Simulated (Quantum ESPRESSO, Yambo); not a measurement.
# Mg2Si (Fm-3m): one start, several treatments of the self-energy, part 2 of 2

Aim: compare treatments of exchange, screening and correlation for the gap of Mg2Si (Fm-3m).

Quantum ESPRESSO 7.5 and Yambo 5.3.0; PBE and many-body steps on it, plane waves. Known limits of the many-body steps: not at the basis limit; coarse k mesh.

So far. Step 2 (Empty states on the mesh, 4×4×4 mesh, 586 bands): On this mesh the gap is 0.203 eV. Step 4 (G0W0, Godby-Needs plasmon pole): The gap on the mesh goes from 0.20 eV to 0.67 eV, a correction of +0.47 eV.

## (5) One-shot COHSEX

This step: one-shot COHSEX on PBE, plane waves, norm-conserving pseudopotentials.

Contents of gw4.in:

```
HF_and_locXC
gw0
dyson
cohsex
em1s
rim_cut
RandQpts= 1000000
RandGvec= 1 RL
EXXRLvcs= 76 Ry
VXCRLvcs= 304 Ry
Chimod= "HARTREE"
% BndsRnXs
 1 | 246 |
%
NGsBlkXs= 16 Ry
% LongDrXs
 1 | 1 | 1 |
%
% GbndRnge
 1 | 246 |
%
DysSolver= "n"
ExtendOut
% QPkrange
 1 | 1 | 11 | 14 |
 7 | 7 | 11 | 14 |
%
```

Run with:

```sh
$ OMP_NUM_THREADS=1 mpirun -n 4 yambo -F gw4.in -J gw4 -C gw4 > gw4.log
```

The program printed:

```text
 Yambo, version 5.3.0

 [02] CORE Variables Setup
 =========================

  [... cell, symmetries and grids as in the set-up ...]

  [02.05] Energies & Occupations
  ==============================

  [X] === General ===
  [X] Electronic Temperature                        :  0.000000  0.000000 [eV K]
  [X] Bosonic    Temperature                        :  0.000000  0.000000 [eV K]
  [X] Finite Temperature mode                       : no
  [X] El. density                                   :  0.37493E+24 [cm-3]
  [X] Fermi Level                                   :  5.863858 [eV]

  [X] === Gaps and Widths ===
  [X] Conduction Band Min                           :  0.202745 [eV]
  [X] Valence Band Max                              :  0.000000 [eV]
  [X] Filled Bands                                  :  12
  [X] Empty Bands                                   :    13   586
  [X] Direct Gap                                    :  1.861212 [eV]
  [X] Direct Gap localized at k                     :  1
  [X] Indirect Gap                                  :  0.202745 [eV]
  [X] Indirect Gap between kpts                     :   1   7
  [X] Last valence band width                       :  2.659366 [eV]
  [X] 1st conduction band width                     :  2.470837 [eV]

 [03] Transferred momenta grid and indexing
 ==========================================

 IBZ Q-points                                      :   8
 BZ  Q-points                                      :   64

 K/Q-points units:
 rlu = crystal or reduced units; cc = cartesian coordinates; iku = interal k-units

 Q [1]          [rlu]:  0.000000  0.000000  0.000000
 Q [2]          [rlu]: -0.54531E-17 -0.54531E-17  0.25000
 Q [3]          [rlu]:  0.10906E-16  0.10906E-16 -0.50000
[...]
[xc] Functional : Perdew, Burke & Ernzerhof(X)+Perdew, Burke & Ernzerhof(C)
 [xc] LIBXC used to calculate xc functional
  PP Number of Atomic Species                      :  2
  NLCC RL compoments                               :   38781
  PP Number of Atomic Species                      :  2
  NLCC RL compoments                               :   38781

 [xc] E_xc :  -17.07147 [Ha]
      E_xc :  -34.14294 [Ry]

  Local XC kind (lXC) : Perdew, Burke & Ernzerhof(X)+Perdew, Burke & Ernzerhof(C)
  Non-Local XC kind (nlXC) : Hartree-Fock

  Corrections @ K [1] :  [eV]
 <11|nlXC|11> = -11.28473 -0.58703E-18 <11|lXC|11> = -10.07632 -0.21194E-20
 <12|nlXC|12> = -11.28474  0.56716E-17 <12|lXC|12> = -10.07632 -0.28327E-20
 <13|nlXC|13> = -5.185834  0.45188E-18 <13|lXC|13> = -9.238954  0.12082E-20
[...]
Corrections @ K [7] :  [eV]
[...]
<13|nlXC|13> = -4.453223 -0.31653E-17 <13|lXC|13> = -7.735276 -0.36878E-16
 <14|nlXC|14> = -5.995907  0.51281E-17 <14|lXC|14> = -9.451224  0.41304E-16

 [08] Dyson equation: Newton solver
 ==================================

 [Newton] Sc step       :  0.100000 [eV]
 [Newton] Sc steps      :  1

  [08.01] G0W0 (COHSEX)
  =====================

  [  GW  ] Bands range     :   1  14

  QP @ state[ 1 ] K range:  1  1
  QP @ state[ 1 ] b range:  11  14
  QP @ state[ 2 ] K range:   7   7
  QP @ state[ 2 ] b range:  11  14

   Sc Empty Bands                                   : no
   Sc bands terminator                              : no
   Sx RL components                                 :   4957

   QP @ state[ 1 ] K range                          :  1  1
   QP @ state[ 1 ] b range                          :  11  14
   QP @ state[ 2 ] K range                          :   7   7
   QP @ state[ 2 ] b range                          :  11  14
   GF WF`s kind                                     : Perdew, Burke & Ernzerhof(X)+Perdew, Burke & Ernzerhof(C)
   Xs energies kind                                 : Perdew, Burke & Ernzerhof(X)+Perdew, Burke & Ernzerhof(C)
   Xs WF`s kind                                     : Perdew, Burke & Ernzerhof(X)+Perdew, Burke & Ernzerhof(C)

 [11] Game Over & Game summary
```

This step gave:

```yaml
quasiparticle_gap_on_the_points_computed: 1.341 eV
starting_gap_on_the_mesh: 0.2027 eV
k_of_the_valence_top: 0, 0, 0
k_of_the_conduction_bottom: 0, -0.5, -0.5
least_direct_quasiparticle_gap_on_the_computed_points: 2.807 eV
z_at_the_valence_top: 1
z_at_the_conduction_bottom: 1
```

Against G0W0 in Yambo (4×4×4 mesh, 246 bands, screening to 217.7 eV, Godby-Needs plasmon pole), the gap moves by +0.673 eV.

## (6) One-shot Hartree-Fock

This step: one-shot Hartree-Fock on PBE, plane waves, norm-conserving pseudopotentials.

Contents of gw5.in:

```
HF_and_locXC
rim_cut
RandQpts= 1000000
RandGvec= 1 RL
EXXRLvcs= 76 Ry
VXCRLvcs= 304 Ry
% QPkrange
 1 | 1 | 11 | 14 |
 7 | 7 | 11 | 14 |
%
```

Run with:

```sh
$ OMP_NUM_THREADS=1 mpirun -n 4 yambo -F gw5.in -J gw5 -C gw5 > gw5.log
```

The program printed:

```text
 Yambo, version 5.3.0

 [02] CORE Variables Setup
 =========================

  [... cell, symmetries and grids as in the set-up ...]

  [02.05] Energies & Occupations
  ==============================

  [X] === General ===
  [X] Electronic Temperature                        :  0.000000  0.000000 [eV K]
  [X] Bosonic    Temperature                        :  0.000000  0.000000 [eV K]
  [X] Finite Temperature mode                       : no
  [X] El. density                                   :  0.37493E+24 [cm-3]
[...]
[xc] E_xc :  -17.07147 [Ha]
      E_xc :  -34.14294 [Ry]

  Local XC kind (lXC) : Perdew, Burke & Ernzerhof(X)+Perdew, Burke & Ernzerhof(C)
  Non-Local XC kind (nlXC) : Hartree-Fock

  Corrections @ K [1] :  [eV]
 <11|nlXC|11> = -11.28473 -0.58703E-18 <11|lXC|11> = -10.07632 -0.21194E-20
 <12|nlXC|12> = -11.28474  0.56716E-17 <12|lXC|12> = -10.07632 -0.28327E-20
 <13|nlXC|13> = -5.185834  0.45188E-18 <13|lXC|13> = -9.238954  0.12082E-20
[...]
Corrections @ K [7] :  [eV]
[...]
<13|nlXC|13> = -4.453223 -0.31653E-17 <13|lXC|13> = -7.735276 -0.36878E-16
 <14|nlXC|14> = -5.995907  0.51281E-17 <14|lXC|14> = -9.451224  0.41304E-16

 [08] Game Over & Game summary
```

Numbers from this step:

```yaml
quasiparticle_gap_on_the_mesh: 4.693 eV
starting_gap_on_the_mesh: 0.2027 eV
k_of_the_valence_top: 0, 0, 0
k_of_the_conduction_bottom: 0, -0.5, -0.5
least_direct_quasiparticle_gap_on_the_computed_points: 7.123 eV
```

Against G0W0 in Yambo (4×4×4 mesh, 246 bands, screening to 217.7 eV, Godby-Needs plasmon pole), the gap moves by +4.025 eV.

## (7) The runs together

```
                           run   mesh  bands  screening cutoff (eV)  DFT gap (eV)  gap on the mesh (eV)  direct (eV)
G0W0, Godby-Needs plasmon pole  4×4×4    246                  217.7         0.203                 0.668        2.363
               one-shot COHSEX  4×4×4    246                  217.7         0.203                 1.341        2.807
         one-shot Hartree-Fock  4×4×4      -                      -         0.203                 4.693        7.123
```

## (8) Outcome

| Item | Value |
| --- | --- |
| G0W0, Godby-Needs plasmon pole | 0.668 eV |
| one-shot COHSEX | 1.341 eV |
| one-shot Hartree-Fock | 4.693 eV |
| known limits | not at the basis limit; coarse k mesh |

What this shows: One-shot COHSEX: +0.673 eV against G0W0, Godby-Needs plasmon pole. One-shot Hartree-Fock: +4.025 eV against G0W0, Godby-Needs plasmon pole. Bare exchange alone opens the gap to 4.69 eV; against G0W0, correlation takes back 4.03 eV. Static COHSEX lies above G0W0: it lacks the factor Z and overstates the Coulomb hole of the filled states. Bands and cutoff are finite, so the gap is not at the basis limit. The miss can reach some tenths of an eV and take either sign; the mesh is an error of its own. The 4×4×4 mesh is coarse for this cell, which bears on the long-range parts of exchange and screening.

[Paths, hosts, dates, memory and timing lines, banners, echoed tables and standing remarks are left out of the program output.]

[Logs are printed without paths, hosts, clocks, repeated set-up lines and the standing remarks that a program may print on its own settings, such as how far it seeks lower states.]

[Runs of the session that timed out or met a known fault of the program may be left out.]

[Hosts, paths, dates, database ids (printed as entryN), source tags and the programs' standing remarks are cut or masked in the printed files.]
